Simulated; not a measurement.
# The substitutional impurity Lu_Mg in MgF2 (P4_2/mnm) at charge −1

Aim: the structure, spin and electronic states of Lu_Mg in MgF2 (P4_2/mnm) with charge −1. The model is a cell of 72 host atoms with 1 Mg taken out and 1 Lu put in.

Calculated with an electronic-structure code; plane-wave PAW DFT, PBEsol; relaxation and single points of a defect supercell at fixed charge in a uniform background.

**1. The starting structure**

The cell holds 72 atoms: 23 Mg, 48 F and 1 Lu. Its edges and angles: a = 9.279 Å, b = 9.279 Å, c = 9.191 Å, α = 90.0°, β = 90.0°, γ = 90.0°. It derives from MgF2 (space group P4_2/mnm). Nearest the centre at fractional (0.500, 0.500, 0.667): Lu68 at 0.00 Å, F15 at 1.99 Å, F71 at 1.99 Å, F28 at 2.00 Å, F54 at 2.00 Å, F34 at 2.00 Å, F48 at 2.00 Å, Mg62 at 3.06 Å. The cell carries charge −1.

Known beforehand: the electronic dielectric constant, (2.03, 2.03, 2.06), and the static one, (5.73, 5.73, 4.84), from a response run on this crystal (DFPT, PBEsol) at that run's own cell.

The cell's shortest repeat is 9.2 Å.

The total moment is held at 2 μB.

**2. Relaxing the atoms, PBEsol**

Each atom starts 0.05 Å or so off its site in a random direction: a symmetric start keeps its symmetry, and would miss off-centre moves and Jahn–Teller distortions. Forces are taken at one point at (¼, ¼, ¼). The cell holds 1 electron more than the neutral one, with a uniform background that keeps it neutral on the whole. The moment is locked at 2 μB to get this spin state; other moments, where tried, are runs of their own.

qm1_M2.relax/input.yaml reads:

```yaml
crystal:
  lattice:
    - [9.27873723, 0.0, 0.0]
    - [0.0, 9.27873723, 0.0]
    - [0.0, 0.0, 9.19092355]
  atoms:
    - { symbol: Mg, position: [0.25, 0.25, 0.16666667] }
    - { symbol: Mg, position: [0.0, 0.0, 0.0] }
    - { symbol: F, position: [0.34826869, 0.34826869, 0.0] }
    - { symbol: F, position: [0.40173131, 0.09826869, 0.16666667] }
    - { symbol: F, position: [0.15173131, 0.15173131, 0.0] }
    - { symbol: F, position: [0.09826869, 0.40173131, 0.16666667] }
    - { symbol: Mg, position: [0.25, 0.25, 0.5] }
    - { symbol: Mg, position: [0.0, 0.0, 0.33333333] }
    - { symbol: F, position: [0.34826869, 0.34826869, 0.33333333] }
    - { symbol: F, position: [0.40173131, 0.09826869, 0.5] }
    - { symbol: F, position: [0.15173131, 0.15173131, 0.33333333] }
    - { symbol: F, position: [0.09826869, 0.40173131, 0.5] }
    - { symbol: Mg, position: [0.25, 0.25, 0.83333333] }
    - { symbol: Mg, position: [0.0, 0.0, 0.66666667] }
    - { symbol: F, position: [0.34826869, 0.34826869, 0.66666667] }
    - { symbol: F, position: [0.40173131, 0.09826869, 0.83333333] }
    - { symbol: F, position: [0.15173131, 0.15173131, 0.66666667] }
    - { symbol: F, position: [0.09826869, 0.40173131, 0.83333333] }
    - { symbol: Mg, position: [0.25, 0.75, 0.16666667] }
    - { symbol: Mg, position: [0.0, 0.5, 0.0] }
    - { symbol: F, position: [0.34826869, 0.84826869, 0.0] }
    - { symbol: F, position: [0.40173131, 0.59826869, 0.16666667] }
    - { symbol: F, position: [0.15173131, 0.65173131, 0.0] }
    - { symbol: F, position: [0.09826869, 0.90173131, 0.16666667] }
    - { symbol: Mg, position: [0.25, 0.75, 0.5] }
    - { symbol: Mg, position: [0.0, 0.5, 0.33333333] }
    - { symbol: F, position: [0.34826869, 0.84826869, 0.33333333] }
    - { symbol: F, position: [0.40173131, 0.59826869, 0.5] }
    - { symbol: F, position: [0.15173131, 0.65173131, 0.33333333] }
    - { symbol: F, position: [0.09826869, 0.90173131, 0.5] }
    - { symbol: Mg, position: [0.25, 0.75, 0.83333333] }
    - { symbol: Mg, position: [0.0, 0.5, 0.66666667] }
    - { symbol: F, position: [0.34826869, 0.84826869, 0.66666667] }
    - { symbol: F, position: [0.40173131, 0.59826869, 0.83333333] }
    - { symbol: F, position: [0.15173131, 0.65173131, 0.66666667] }
    - { symbol: F, position: [0.09826869, 0.90173131, 0.83333333] }
    - { symbol: Mg, position: [0.75, 0.25, 0.16666667] }
    - { symbol: Mg, position: [0.5, 0.0, 0.0] }
    - { symbol: F, position: [0.84826869, 0.34826869, 0.0] }
    - { symbol: F, position: [0.90173131, 0.09826869, 0.16666667] }
    - { symbol: F, position: [0.65173131, 0.15173131, 0.0] }
    - { symbol: F, position: [0.59826869, 0.40173131, 0.16666667] }
    - { symbol: Mg, position: [0.75, 0.25, 0.5] }
    - { symbol: Mg, position: [0.5, 0.0, 0.33333333] }
    - { symbol: F, position: [0.84826869, 0.34826869, 0.33333333] }
    - { symbol: F, position: [0.90173131, 0.09826869, 0.5] }
    - { symbol: F, position: [0.65173131, 0.15173131, 0.33333333] }
    - { symbol: F, position: [0.59826869, 0.40173131, 0.5] }
    - { symbol: Mg, position: [0.75, 0.25, 0.83333333] }
    - { symbol: Mg, position: [0.5, 0.0, 0.66666667] }
    - { symbol: F, position: [0.84826869, 0.34826869, 0.66666667] }
    - { symbol: F, position: [0.90173131, 0.09826869, 0.83333333] }
    - { symbol: F, position: [0.65173131, 0.15173131, 0.66666667] }
    - { symbol: F, position: [0.59826869, 0.40173131, 0.83333333] }
    - { symbol: Mg, position: [0.75, 0.75, 0.16666667] }
    - { symbol: Mg, position: [0.5, 0.5, 0.0] }
    - { symbol: F, position: [0.84826869, 0.84826869, 0.0] }
    - { symbol: F, position: [0.90173131, 0.59826869, 0.16666667] }
    - { symbol: F, position: [0.65173131, 0.65173131, 0.0] }
    - { symbol: F, position: [0.59826869, 0.90173131, 0.16666667] }
    - { symbol: Mg, position: [0.75, 0.75, 0.5] }
    - { symbol: Mg, position: [0.5, 0.5, 0.33333333] }
    - { symbol: F, position: [0.84826869, 0.84826869, 0.33333333] }
    - { symbol: F, position: [0.90173131, 0.59826869, 0.5] }
    - { symbol: F, position: [0.65173131, 0.65173131, 0.33333333] }
    - { symbol: F, position: [0.59826869, 0.90173131, 0.5] }
    - { symbol: Mg, position: [0.75, 0.75, 0.83333333] }
    - { symbol: Lu, position: [0.5, 0.5, 0.66666667] }
    - { symbol: F, position: [0.84826869, 0.84826869, 0.66666667] }
    - { symbol: F, position: [0.90173131, 0.59826869, 0.83333333] }
    - { symbol: F, position: [0.65173131, 0.65173131, 0.66666667] }
    - { symbol: F, position: [0.59826869, 0.90173131, 0.83333333] }
  host:
    repeats: [2, 2, 3]
    atoms:
      - { symbol: Mg, position: [0.5, 0.5, 0.5] }
      - { symbol: Mg, position: [0.0, 0.0, 0.0] }
      - { symbol: F, position: [0.69653738, 0.69653738, 0.0] }
      - { symbol: F, position: [0.80346262, 0.19653738, 0.5] }
      - { symbol: F, position: [0.30346262, 0.30346262, 0.0] }
      - { symbol: F, position: [0.19653738, 0.80346262, 0.5] }
total_charge: -1
basis:
  ecutwfc: 420
  xc_grid: 2
hamiltonian:
  xc: pbesol
  pseudopotentials: { kind: paw, paw: { folder: soft_1 }, xc_functional: pbe }
kpoints:
  mp_grid: { grid: [1, 1, 1], shift: [0.25, 0.25, 0.25] }
magnetization:
  spin_polarized: true
  initial_magnetization: 2
  spin_locking: { lock_magnetization: hard }
scf:
  occupations: { method: fixed }
  max_iter: 100
output:
  forces: true
  charged_corrections:
    epsilon: [2.03, 2.03, 2.06]
    static_epsilon: [5.73, 5.73, 4.84]
    defect_position: [0.5, 0.5, 0.666667]
relax:
  f_tol: 0.02
  max_steps: 80
  random_displacement: { amplitude: 0.05, seed: 2378 }
checkpoint:
  write: "../qm1_M2.relax.run"
  compress: false
  write_wavefunctions: true
  write_every: 100000
```

Launch:

```
dft run input.yaml --threads 4 --pin off --max-ram 7536MiB --backend cpu --events-out ev --progress --plain --runs-dir out
```

Numbers of over 12 decimals in the logs are rounded to 6 here.

What it wrote:

```text
[... repeated set-up lines and file paths are left out, and long positions are rounded to six places ...]
Engine: dft, aarch64-unknown-linux-gnu
Pseudopotentials: kind: paw
Pseudopotential: Mg, paw, valence charge 10, recommended cutoff 420 eV (normal), soft_1/Mg.paw
Pseudopotential: F, paw, valence charge 7, recommended cutoff 420 eV (normal), soft_1/F.paw
Pseudopotential: Lu, paw, valence charge 25, recommended cutoff 420 eV (normal), soft_1/Lu.paw
Functional definition: PBEsol
  exchange = pbesol_x
  correlation = pbesol_c
Crystal: 72 atoms, lattice volume = 791.292 Å³
Basis set: ecut = 420 eV, 15483 PW (Γ), exchange–correlation on 128×128×128 points (8 copies of the dense FFT grid, shifted against one another)
Bands: 369, of which v1, the nominal top of the filled ones, is band 296 counted from 1 (295 counted from 0)
Symmetry: 1 space group operations
k-points: 1
Non-local potential: Mg, projectors of the file, l = 0: 3, l = 1: 2, l = 2: 1
Non-local potential: F, projectors of the file, l = 0: 2, l = 1: 2, l = 2: 1
Non-local potential: Lu, projectors of the file, l = 0: 3, l = 1: 2, l = 2: 2, l = 3: 3
PAW form: soft (Blöchl's): semilocal exchange-correlation on the pseudo side does not see the compensation charge
PAW frozen core: Mg, regenerated for the run's functional, and the local potential with it (the file was generated under x = pbe(κ = 0.804, μ = 0.219515), c = pbe(β = 0.066725))
PAW frozen core: F, regenerated for the run's functional, and the local potential with it (the file was generated under x = pbe(κ = 0.804, μ = 0.219515), c = pbe(β = 0.066725))
PAW frozen core: Lu, regenerated for the run's functional, and the local potential with it (the file was generated under x = pbe(κ = 0.804, μ = 0.219515), c = pbe(β = 0.066725))
PAW one-centre angular grid: Mg, 110 points (default); XC on 64 Gauss nodes
PAW one-centre angular grid: F, 110 points (default); XC on 64 Gauss nodes
PAW one-centre angular grid: Lu, 590 points (default); XC on 64 Gauss nodes
Initial density: superposition of atomic densities (chi_scale 0.1, normalization cell, long waves kept (reshape's long-wave potential 0.65 eV rms))
Starting moments: Σ|m| = 2 μB on 72 of 72 sites
Initial wavefunctions: pseudopotential atomic-orbital guess
Functional: x = pbesol(κ = 0.804, μ = 0.123457), c = pbesol(β = 0.046)
SCF iter   1: F=—  HF=-97178.348616 eV  |F-HF|=—  |Δ(HF+E_count)|=         —  Δρ=9.35e-2 (↑8.49e-2 ↓9.35e-2)  dr2=4.54e2  dr2_m=8.68e-1  M=2.000 μB ∫|m|=2.099 μB  β_m=0.30  ethr=3.10e-3  ⟨swp⟩=4.0  Hψ=2314  notcnv=0  defer=138
preconditioner: auto → Resta (q_TF=auto, 2.599 Å⁻¹)  ε∞=3.1  [insulator: Δε(μ)=0.037 eV  Ē_g=18.130 eV  n_scr=250 (ndim 8)  ℏωp=26.4 eV  f_vac=0.005  ε∞_Penn≈3.1]
spin=Collinear: Resta preconditioning applied to the charge; magnetization (m = ρ↑ − ρ↓) channel mixes plain (no charge-response kernel on spin).
SCF iter   2: F=—  HF=-97125.857013 eV  |F-HF|=—  |Δ(HF+E_count)|=    5.25e1  Δρ=3.63e-2 (↑3.22e-2 ↓3.63e-2)  dr2=2.87e1  dr2_m=9.69e-2  M=2.000 μB ∫|m|=2.007 μB  β_m=0.31  ethr=3.10e-3  ⟨swp⟩=3.5  Hψ=1489  notcnv=0  defer=140
SCF iter   3: F=—  HF=-97119.080130 eV  |F-HF|=—  |Δ(HF+E_count)|=    6.78e0  Δρ=2.44e-2 (↑2.17e-2 ↓2.44e-2)  dr2=1.42e1  dr2_m=6.71e-2  M=2.000 μB ∫|m|=2.011 μB  β_m=0.48  ethr=3.10e-3  ⟨swp⟩=4.0  Hψ=1186  notcnv=0  defer=139
SCF iter   4: F=—  HF=-97116.310394 eV  |F-HF|=—  |Δ(HF+E_count)|=    2.77e0  Δρ=8.45e-3 (↑8.14e-3 ↓8.45e-3)  dr2=2.19e0  dr2_m=8.06e-3  M=2.000 μB ∫|m|=2.024 μB  β_m=0.50  ethr=2.40e-3  ⟨swp⟩=2.5  Hψ=1351  notcnv=0  defer=141
SCF iter   5: F=—  HF=-97115.851154 eV  |F-HF|=—  |Δ(HF+E_count)|=   4.59e-1  Δρ=3.03e-3 (↑3.02e-3 ↓3.03e-3)  dr2=3.20e-1  dr2_m=1.17e-3  M=2.000 μB ∫|m|=2.034 μB  β_m=0.56  ethr=3.69e-4  ⟨swp⟩=4.0  Hψ=1372  notcnv=0  defer=140
SCF iter   6: F=—  HF=-97115.801538 eV  |F-HF|=—  |Δ(HF+E_count)|=   4.96e-2  Δρ=1.65e-3 (↑1.65e-3 ↓1.65e-3)  dr2=6.39e-2  dr2_m=3.90e-4  M=2.000 μB ∫|m|=2.040 μB  β_m=0.66  ethr=5.40e-5  ⟨swp⟩=2.0  Hψ=1390  notcnv=0  defer=142
SCF iter   7: F=—  HF=-97115.795785 eV  |F-HF|=—  |Δ(HF+E_count)|=   5.75e-3  Δρ=3.81e-4 (↑3.64e-4 ↓3.81e-4)  dr2=4.13e-3  dr2_m=1.65e-5  M=2.000 μB ∫|m|=2.040 μB  β_m=0.71  ethr=1.08e-5  ⟨swp⟩=2.0  Hψ=1342  notcnv=0  defer=142
SCF iter   8: F=—  HF=-97115.800271 eV  |F-HF|=—  |Δ(HF+E_count)|=   4.49e-3  Δρ=2.01e-4 (↑2.01e-4 ↓1.68e-4)  dr2=8.28e-4  dr2_m=3.23e-5  M=2.000 μB ∫|m|=2.039 μB  β_m=0.86  ethr=6.98e-7  ⟨swp⟩=2.0  Hψ=1154  notcnv=0  defer=142
SCF iter   9: F=—  HF=-97115.801210 eV  |F-HF|=—  |Δ(HF+E_count)|=   9.38e-4  Δρ=1.75e-4 (↑1.72e-4 ↓1.75e-4)  dr2=7.84e-4  dr2_m=1.85e-6  M=2.000 μB ∫|m|=2.039 μB  β_m=0.72  ethr=1.40e-7  ⟨swp⟩=2.0  Hψ=1154  notcnv=0  defer=142
SCF iter  10: F=—  HF=-97115.801058 eV  |F-HF|=—  |Δ(HF+E_count)|=   1.52e-4  Δρ=9.89e-5 (↑9.89e-5 ↓4.95e-5)  dr2=1.26e-4  dr2_m=1.67e-5  M=2.000 μB ∫|m|=2.040 μB  β_m=0.65  ethr=1.32e-7  ⟨swp⟩=2.0  Hψ=1177  notcnv=0  defer=142
SCF iter  11: F=—  HF=-97115.801064 eV  |F-HF|=—  |Δ(HF+E_count)|=   6.30e-6  Δρ=3.93e-5 (↑3.93e-5 ↓1.48e-5)  dr2=2.04e-5  dr2_m=3.51e-6  M=2.000 μB ∫|m|=2.039 μB  β_m=0.83  ethr=2.12e-8  ⟨swp⟩=2.0  Hψ=1143  notcnv=0  defer=142
SCF iter  12: F=-97115.801068 eV  HF=-97115.801071 eV  |F-HF|=2.78e-6  |Δ(HF+E_count)|=   6.22e-6  Δρ=1.53e-5 (↑1.53e-5 ↓1.41e-5)  dr2=4.19e-6  dr2_m=4.34e-8  M=2.000 μB ∫|m|=2.039 μB  ethr=1.69e-9  ⟨swp⟩=4.0  Hψ=2289  notcnv=0
SCF 1 converged in 12 iterations: F = -97115.801068 eV  dr2 = 4.19e-6
  greatest PAW one-centre occupation: 1.000 electrons in one spin orbital (limit 2), on the Mg atom at site 55 (counted from 0), in its partial waves of l = 0
relax step   1: F+E_penalty+E_count = -97115.80106780 eV  Δ(F+E_penalty+E_count) = +0.000e0 eV  max|allowed force component| = 2.806e0 eV/Å  Δτ_max = 0.0000 Å  (12 SCF iters, dr2 threshold 1.00e-5 eV, accepted)
[... the SCF cycles and remarks between the steps are left out from here to the last step ...]
relax step   2: F+E_penalty+E_count = -97117.40272878 eV  Δ(F+E_penalty+E_count) = -1.602e0 eV  max|allowed force component| = 1.408e0 eV/Å  Δτ_max = 0.1169 Å  (8 SCF iters, dr2 threshold 1.00e-4 eV, accepted)
relax step   3: F+E_penalty+E_count = -97118.07950986 eV  Δ(F+E_penalty+E_count) = -6.768e-1 eV  max|allowed force component| = 2.967e-1 eV/Å  Δτ_max = 0.2000 Å  (7 SCF iters, dr2 threshold 1.00e-4 eV, accepted)
relax step   4: F+E_penalty+E_count = -97118.14796858 eV  Δ(F+E_penalty+E_count) = -6.846e-2 eV  max|allowed force component| = 1.510e-1 eV/Å  Δτ_max = 0.2000 Å  (9 SCF iters, dr2 threshold 5.50e-6 eV, accepted)
[...]
relax step   8: F+E_penalty+E_count = -97118.23982144 eV  Δ(F+E_penalty+E_count) = -2.581e-2 eV  max|allowed force component| = 1.332e-1 eV/Å  Δτ_max = 0.0908 Å  (11 SCF iters, accepted)
relax step   9: F+E_penalty+E_count = -97118.24649588 eV  Δ(F+E_penalty+E_count) = -6.674e-3 eV  max|allowed force component| = 7.534e-2 eV/Å  Δτ_max = 0.0569 Å  (8 SCF iters, dr2 threshold 3.85e-6 eV, accepted)
relax step  10: F+E_penalty+E_count = -97118.24510803 eV  Δ(F+E_penalty+E_count) = +1.388e-3 eV  max|allowed force component| = 1.482e-1 eV/Å  Δτ_max = 0.0539 Å  (8 SCF iters, dr2 threshold 1.82e-6 eV, rejected (line search))
relax step  11: F+E_penalty+E_count = -97118.24974535 eV  Δ(F+E_penalty+E_count) = -3.249e-3 eV  max|allowed force component| = 2.051e-2 eV/Å  Δτ_max = 0.0218 Å  (9 SCF iters, accepted)
relax step  12: F+E_penalty+E_count = -97118.24990012 eV  Δ(F+E_penalty+E_count) = -1.548e-4 eV  max|allowed force component| = 2.190e-2 eV/Å  Δτ_max = 0.0061 Å  (7 SCF iters, accepted)
relax step  13: F+E_penalty+E_count = -97118.24979243 eV  Δ(F+E_penalty+E_count) = +1.077e-4 eV  max|allowed force component| = 3.645e-2 eV/Å  Δτ_max = 0.0054 Å  (7 SCF iters, rejected (line search))
SCF iter   1: F=—  HF=-97118.248282 eV  |F-HF|=—  |Δ(HF+E_count)|=         —  Δρ=1.64e-4 (↑1.64e-4 ↓1.63e-4)  dr2=6.63e-4  dr2_m=3.60e-6  M=2.000 μB ∫|m|=2.030 μB  β_m=0.30  ethr=7.76e-7  ⟨swp⟩=4.5  Hψ=1431  notcnv=0  defer=142
SCF iter   2: F=—  HF=-97118.248140 eV  |F-HF|=—  |Δ(HF+E_count)|=   1.41e-4  Δρ=8.92e-5 (↑8.92e-5 ↓8.90e-5)  dr2=2.03e-4  dr2_m=1.54e-6  M=2.000 μB ∫|m|=2.030 μB  β_m=0.45  ethr=1.12e-7  ⟨swp⟩=2.0  Hψ=1202  notcnv=0  defer=142
SCF iter   3: F=—  HF=-97118.248084 eV  |F-HF|=—  |Δ(HF+E_count)|=   5.62e-5  Δρ=2.65e-5 (↑2.65e-5 ↓2.64e-5)  dr2=7.53e-6  dr2_m=1.48e-7  M=2.000 μB ∫|m|=2.030 μB  β_m=0.73  ethr=3.43e-8  ⟨swp⟩=2.5  Hψ=1155  notcnv=0  defer=142
SCF iter   4: F=—  HF=-97118.249982 eV  |F-HF|=—  |Δ(HF+E_count)|=   1.90e-3  Δρ=1.19e-5 (↑1.19e-5 ↓1.11e-5)  dr2=2.38e-6  dr2_m=1.20e-8  M=2.000 μB ∫|m|=2.030 μB  β_m=0.55  ethr=1.27e-9  ⟨swp⟩=3.0  Hψ=1553  notcnv=0  defer=138
SCF iter   5: F=—  HF=-97118.249979 eV  |F-HF|=—  |Δ(HF+E_count)|=   2.55e-6  Δρ=2.14e-6 (↑2.14e-6 ↓1.97e-6)  dr2=9.07e-8  dr2_m=1.29e-9  M=2.000 μB ∫|m|=2.030 μB  β_m=0.54  ethr=1.69e-11  ⟨swp⟩=3.0  Hψ=3238  notcnv=0
SCF iter   6: F=-97118.249979 eV  HF=-97118.249979 eV  |F-HF|=4.95e-10  |Δ(HF+E_count)|=   1.21e-8  Δρ=9.03e-7 (↑8.41e-7 ↓9.03e-7)  dr2=2.61e-8  dr2_m=4.40e-10  M=2.000 μB ∫|m|=2.030 μB  ethr=1.53e-11  ⟨swp⟩=4.0  Hψ=2289  notcnv=0
SCF 14 converged in 6 iterations: F = -97118.249979 eV  dr2 = 2.61e-8
relax step  14: F+E_penalty+E_count = -97118.24997895 eV  Δ(F+E_penalty+E_count) = -7.883e-5 eV  max|allowed force component| = 3.934e-3 eV/Å  Δτ_max = 0.0026 Å  (6 SCF iters, accepted)
NSCF: frozen V_eff on 1 k-points
the band table was solved once a step of the walk had ended and its energy, with any forces and stress, was formed, with the checks that follow a solve (2992 applications of the Hamiltonian). They found nothing against the state; [...]
SCF converged after 6 iterations
Stability checked in part: among states of this total moment the steps that led to this state did not find it unstable. No probe was made; neither looks for a lower state of another moment (fixed_total_moment; see scf.lower_state_search)
Magnetization: 2.0000 μB (297.0000 up, 295.0000 down)
Absolute magnetization: 2.0311 μB (∫|ρ↑−ρ↓|, with the PAW one-centre terms)
Spin contamination: 0.0015 ħ² per cell (⟨S²⟩ above its minimum at these occupations)
Per-site moments (μB) at R_I (Å): [(0.00484122, 0.818508), (0.00413625, 0.814346), (0.00356214, 0.827899), [... 69 left out ...]
Free energy (F): -97118.249979 eV
Harris-Foulkes:  -97118.249979 eV  (|F-HF|=4.95e-10)
Internal energy: -97118.249979 eV  (E = F + TS)
E sigma→0 (E₀):  -97118.249979 eV
Fermi energy:    10.123613 (↑ 10.315148, ↓ 3.122835) eV
--- Per-component energies (eV) ---
  E_band       = -9502.477991
  E_kinetic    = 11620.775190
  E_local      = -72055.997975  (includes V_loc(G=0)·N_el)
  E_nonlocal   = 9383.748425
  E_hartree    = 25770.746553
  E_xc         = -4500.028056
  E_vxc        = -5798.656557  (∫ρ·V_xc dr)
  E_paw        = -23486.123691  (= ΣΔE_a)
  E_vpaw       = -4193.873492  (= ΣTr[D̂ρ^β])
  E_aug_tail   = 0.029941  (compensation charges beyond the density's cutoff)
  E_ewald      = -43855.983331
  E_core_change = 4.582966  (= ΣΔE_core)
  E_smearing   = -0.000000  (= −TS)
  E_closure    = 0.000000  (closes the sum)
  E_deformation_potential = -13.270980  (in the stress; not in F)
  Σ components = -97118.249979   (vs F -97118.249979, Δ=0.00e0)
--- Forces (eV/Å), atoms counted from 1 ---
  atom   1  Mg     0.00023502     0.00032019     0.00001748
  atom   2  Mg     0.00146659    -0.00102019     0.00048582
  [... 12 atoms left out ...]
  atom  15  F     -0.00017333     0.00075344    -0.00070326
  [... 12 atoms left out ...]
  atom  28  F     -0.00006742    -0.00101653     0.00212967
  [... 5 atoms left out ...]
  atom  34  F      0.00145404     0.00012479    -0.00110485
  atom  35  F     -0.00039441    -0.00004620    -0.00055242
  [... 12 atoms left out ...]
  atom  48  F      0.00036005     0.00159590    -0.00001421
  [... 5 atoms left out ...]
  atom  54  F     -0.00016479     0.00145495    -0.00333021
  [... 1 atom left out ...]
  atom  56  Mg     0.00281705    -0.00132066     0.00393750
  [... 5 atoms left out ...]
  atom  62  Mg     0.00004162    -0.00094371    -0.00174877
  [... 5 atoms left out ...]
  atom  68  Lu     0.00042089    -0.00017418    -0.00007329
  [... 2 atoms left out ...]
  atom  71  F     -0.00060336    -0.00190925     0.00106339
  [... 1 atom left out ...]
  max |Σ_I F_I| component: 4.17e-4 eV/Å
--- Charged-cell corrections in eV (Makov–Payne, q = -1.000 e, ε = [5.730, 5.730, 4.840]) ---
  F (periodic)     = -97118.249979  (uncorrected; the corrections below are reported, never added to it)
  E_corr1          = +0.406973  (monopole, q²α_M/2ε̄L, of the cell on which ε is isotropic)
  F Makov-Payne    = -97117.843006  (F + E_corr1; no measured alignment; for a localised charge, not one spread in a band: unchecked)
  no potential alignment in this run, which stands beside a crystal: run the host's input off dft write-host-input, and read the two finished runs by dft place-levels (neither reads a slab, a wire or a sheet, whose cell leaves a vacuum)
--- Band table (eV) ---
  k-point 0 ↑: bands = ["-67.9406", "-67.9375", "-67.9156", "-67.9045", [... 361 left out ...] "18.0629", "18.0943", "18.1270", "18.1815"]
  k-point 0 ↓: bands = ["-67.9366", "-67.9325", "-67.9119", "-67.9002", [... 361 left out ...] "18.1355", "18.1756", "18.2225", "18.2636"]
--- Relaxed structure (14 steps of the walk, 11 accepted, 0 SCFs on fresh bases) ---
  F+E_penalty+E_count = -97118.24997895 eV   max|allowed force component| = 3.934e-3 eV/Å
  atoms:
    - { symbol: Mg, position: [0.251407, 0.252850, 0.167404] }
    - { symbol: Mg, position: [0.000115, 0.000593, 0.001511] }
    [... 12 atoms left out ...]
    - { symbol: F, position: [0.320905, 0.353687, 0.668364] }
    [... 12 atoms left out ...]
    - { symbol: F, position: [0.399389, 0.596344, 0.490877] }
    [... 5 atoms left out ...]
    - { symbol: F, position: [0.399721, 0.596039, 0.842053] }
    - { symbol: F, position: [0.153505, 0.649031, 0.666821] }
    [... 12 atoms left out ...]
    - { symbol: F, position: [0.619375, 0.418151, 0.466047] }
    [... 5 atoms left out ...]
    - { symbol: F, position: [0.614022, 0.411449, 0.865532] }
    [... 1 atom left out ...]
    - { symbol: Mg, position: [0.496608, 0.506154, 0.009523] }
    [... 5 atoms left out ...]
    - { symbol: Mg, position: [0.497017, 0.507160, 0.323210] }
    [... 5 atoms left out ...]
    - { symbol: Lu, position: [0.512826, 0.475936, 0.665569] }
    [... 2 atoms left out ...]
    - { symbol: F, position: [0.660035, 0.654843, 0.666902] }
    [... 1 atom left out ...]
```

Run time: 8.7 min. Hardware: 4 threads of Arm Neoverse V1, shared host; peak memory 3.3 GiB; 34 min of CPU time.

[end of part 1 of 3]

[Logs are printed without paths, hosts, clocks, repeated set-up lines and the standing remarks that a program may print on its own settings, such as how far it seeks lower states.]

[Hosts, paths, dates, database ids (printed as entryN), source tags and the programs' standing remarks are cut or masked in the printed files.]

[A defect's name tells the site on which it was built; relaxed atoms can leave that site.]

[For some hosts the program warned that the k-mesh of the response run may be too coarse for force constants and the static dielectric constant; such warnings are not shown here.]
